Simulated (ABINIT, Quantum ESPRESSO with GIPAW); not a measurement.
# Nuclear shielding of ¹⁷⁷Hf in cubic HfO₂ from the orbital moment induced by a nuclear dipole

## Two ways to ask for one tensor

The magnetic shielding of a nucleus is usually computed by applying a field to the crystal and finding the field of the induced currents at the nucleus. The converse approach applies no field. It places a magnetic dipole on the nucleus and computes the orbital moment that the electrons take up. This is attractive where a ground-state program can include the dipole but has no linear response to a uniform magnetic field. We show that the two routes must give the same shielding, and test this for hafnium in the cubic fluorite phase of HfO₂.

For a nuclear moment $\mathbf m$ in an external field $\mathbf B$, the part of the energy bilinear in the two is

$$E=-\mathbf m\cdot(1-\sigma)\cdot\mathbf B .$$

The derivative with respect to the nuclear moment gives the field at the nucleus:

$$-\frac{\partial E}{\partial \mathbf m}=\mathbf B-\sigma\mathbf B,\qquad \mathbf B_{ind}=-\sigma\mathbf B .$$

The derivative with respect to the field gives the total moment:

$$-\frac{\partial E}{\partial \mathbf B}=\mathbf m-\sigma^{T}\mathbf m,\qquad \mathbf M_{orb}=-\sigma^{T}\mathbf m .$$

Both contain the same mixed second derivative,

$$\frac{\partial^2E}{\partial m_i\,\partial B_j}=\frac{\partial^2E}{\partial B_j\,\partial m_i}=-(\delta_{ij}-\sigma_{ij}),$$

so the orbital moment per unit dipole, with its sign reversed, is the shielding. The only approximation so far is linearity in $\mathbf m$ and $\mathbf B$.

In a periodic calculation every cell carries the dipole. The interaction of the dipoles with each other is quadratic in $\mathbf m$ and drops out of the mixed derivative. A small cell with a converged k mesh therefore does the work of a large supercell with one dipole.

The orbital moment itself needs care. The position operator is not defined for extended Bloch states, and the modern theory of orbital magnetisation replaces it by derivatives with respect to k, which produces Berry-phase terms. In an insulator with vanishing Chern numbers, as here, the result does not depend on where the chemical potential lies in the gap. The projector augmented-wave (PAW) method adds on-site terms near the nuclei, and the frozen core adds its diamagnetic Lamb term.

In general, three dipole directions give the whole tensor for one nucleus, whereas three field directions in the direct method give the tensors of all nuclei. The Hf site has full cubic symmetry, so its tensor is a single number and one dipole direction suffices.

## Assembling the shielding

| quantity | symbol | value | unit | origin |
| --- | --- | --- | --- | --- |
| Berry-phase term, conduction-conduction part, as shielding along the dipole | $t_1$ | −1925.1 | ppm | computed [1] |
| Berry-phase term, first valence-valence part, as shielding along the dipole | $t_2$ | 19850 | ppm | computed [1] |
| second valence-valence part, as shielding along the dipole | $t_3$ | 9025.5 | ppm | computed [1] |
| non-local term, as shielding along the dipole | $t_4$ | −26118 | ppm | computed [1] |
| on-site angular momentum term, as shielding along the dipole | $t_5$ | −4620.2 | ppm | computed [1] |
| on-site diamagnetic term, as shielding along the dipole | $t_6$ | 102.33 | ppm | computed [1] |
| core (Lamb) term, as shielding along the dipole | $t_7$ | 8993.6 | ppm | computed [1] |
| g factor of ¹⁷⁷Hf | $g_N$ | 0.22670 | – | tabulated nuclear g factor |
| magnetic field | $B_0$ | 9.4 | T | chosen condition |

[1] Computed: ABINIT, PBE, k mesh 4×4×4 with four shifts, PAW, orbital magnetisation with a nuclear dipole, non-relativistic dipole terms.

Constants: $h$ = 6.6261×10⁻³⁴ J s; $\mu_N$ = 5.0508×10⁻²⁷ J/T.

The Berry-phase and non-local terms are added first:

$$\sigma_{it}=t_1+t_2+t_3+t_4=(-1925.1+19850+9025.5-26118)\ \text{ppm}=832.4\ \text{ppm}.$$

The on-site valence terms give

$$\sigma_{on}=t_5+t_6=(-4620.2+102.33)\ \text{ppm}=-4518\ \text{ppm},$$

and the valence shielding is

$$\sigma_{val}=\sigma_{it}+\sigma_{on}=(832.4-4518)\ \text{ppm}=-3686\ \text{ppm}.$$

With the core term,

$$\sigma=\sigma_{val}+t_7=(-3686+8993.6)\ \text{ppm}=5307.6\ \text{ppm}.$$

Since $\mathbf M_{orb}=-\sigma\mathbf m$, the negative valence shielding means that the valence electrons take up a moment parallel to the nuclear dipole. The core moment opposes the dipole and is larger, so the nucleus is shielded overall.

The separate valence terms depend on the gauge and on the PAW dataset, and only their sum has physical meaning. Their cancellation is measured by

$$R=\left|\frac{t_4}{\sigma_{val}}\right|=\frac{26118}{3686}=7.1 .$$

A numerical error of 0.1 % confined to $t_4$ would thus shift the valence shielding by about 0.7 %.

## What it means in a magnet

In a field of 9.4 T, the induced field at the nucleus is

$$B_{ind}=-\sigma B_0=-5307.6\times10^{-6}\times9.4\ \text{T}=-49.9\ \text{mT}.$$

The resonance frequency of the bare nucleus is

$$\frac{|g_N|\mu_NB_0}{h}=\frac{0.2267\times5.0508\times10^{-27}\ \text{J/T}\times9.4\ \text{T}}{6.6261\times10^{-34}\ \text{J s}}=1.624\times10^{7}\ \text{Hz},$$

and shielding lowers it by

$$\Delta\nu=1.624\times10^{7}\ \text{Hz}\times5307.6\times10^{-6}=86.2\ \text{kHz}.$$

## Against direct linear response

| quantity | by hand | reference | unit | hand value less reference |
| --- | --- | --- | --- | --- |
| total shielding along the dipole | 5307.6 | 5330.1 (a) | ppm | −22 (−0.4 %) |
| core term | 8993.6 | 8993.6 (b) | ppm | 0 (+0.0 %) |
| valence shielding | −3686 | −3663 (c) | ppm | −23 |

(a) Full calculation: Quantum ESPRESSO with GIPAW, PBE, k mesh 8×8×8, GIPAW linear response, without the macroscopic shape term, scalar-relativistic, positions as given in the measured cell.

(b) Full calculation: Quantum ESPRESSO with GIPAW, PBE, k mesh 8×8×8, GIPAW linear response, without the macroscopic shape term, scalar-relativistic, positions as given in the measured cell, core part.

(c) Full calculation: Quantum ESPRESSO with GIPAW, PBE, k mesh 8×8×8, GIPAW linear response, without the macroscopic shape term, scalar-relativistic, positions as given in the measured cell, total less core part.

The reference is another PBE calculation, in which the external field is applied directly. Both calculations use scalar-relativistic atomic datasets. The core terms are equal, so the test lies in the valence part. There the converse result is more negative by 23 ppm, or 0.6 %. The two routes agree as the equality of the mixed derivatives requires, up to a small numerical difference.

A plausible source of that difference is the description of the valence orbitals close to the Hf nucleus. The paramagnetic response of a heavy atom weights this region strongly, and it depends on how complete the partial waves of each dataset are. A change of only 0.5 % in the on-site angular momentum term $t_5$ would account for the whole miss. This is an argument from size; it does not fix the sign.

The k meshes and plane-wave cutoffs also differ between the two calculations. Four shifted 4×4×4 meshes contain half as many points as one 8×8×8 mesh. The sums converge quickly in an insulator with a wide gap, but the large terms of the converse method cancel, so an error of only 0.1 % left in $t_4$ would be as large as the miss. The comparison alone does not separate these causes.

For a chemical shift between two hafnium compounds, the frozen-core term cancels and the valence difference is what counts. An uncertainty of 23 ppm corresponds to roughly 0.4 kHz at this field.

The absolute shielding is much less certain than the agreement suggests. For hafnium $(Z\alpha)^2$, with $\alpha$ the fine-structure constant, is about 0.3, so a fully relativistic treatment can be expected to change the core contribution by a thousand ppm or more. Much of that change is common to all hafnium compounds and cancels in a chemical shift.

## Range of validity

**Field and dipole strength.** The relation holds while the response is linear, which requires magnetic energies far below the band gap. Laboratory fields and real nuclear moments satisfy this easily.

**Temperature.** The calculation describes a static, ideal fluorite lattice. Pure HfO₂ is cubic only at very high temperature, and the ideal structure has a soft oxygen mode leading towards the tetragonal phase. Large oxygen motion then requires an average of the shielding over displaced configurations.

**Doping.** Dopants of lower valence, which can stabilise the cubic phase at lower temperature, bring oxygen vacancies. These give the Hf sites different shieldings and remove their cubic symmetry, so the full tensor is needed and quadrupole coupling broadens the ¹⁷⁷Hf resonance. If doping leaves mobile carriers or unpaired electrons, their spins add Knight or paramagnetic shifts, which the orbital moment does not contain.

**Size and shape.** Both calculations omit the uniform part of the induced field. In a real diamagnetic oxide sample it adds a shape-dependent shift of up to roughly ten ppm. In very small particles, surface sites with fewer oxygen neighbours need their own calculation.

**Spin–orbit coupling.** Where it mixes spin into the response appreciably, the induced orbital moment is no longer the whole electronic moment. The mixed-derivative argument still holds, but the induced spin moment must then be included.

Wall times in the study that this comes from, which may hold more runs than are used here (PBE, HfO2, 3 atoms), on shared hosts:

| program | run | k-mesh | cutoff | hardware | wall time |
| --- | --- | --- | --- | --- | --- |
| Quantum ESPRESSO | SCF | 8×8×8 | 55 Ry | 8 MPI ranks of Arm Neoverse N1 | 26 s |
| Quantum ESPRESSO's gipaw.x | NMR shieldings | 8×8×8 | 55 Ry | 8 MPI ranks of Arm Neoverse N1 | 2 min |

Each time is that of one step. Some steps read the files of earlier runs, which need not all be listed here.

[Starting structures of one or more of these runs were taken from the Crystallography Open Database.]

[This study's Quantum ESPRESSO runs used a patched development version (8.0dev).]
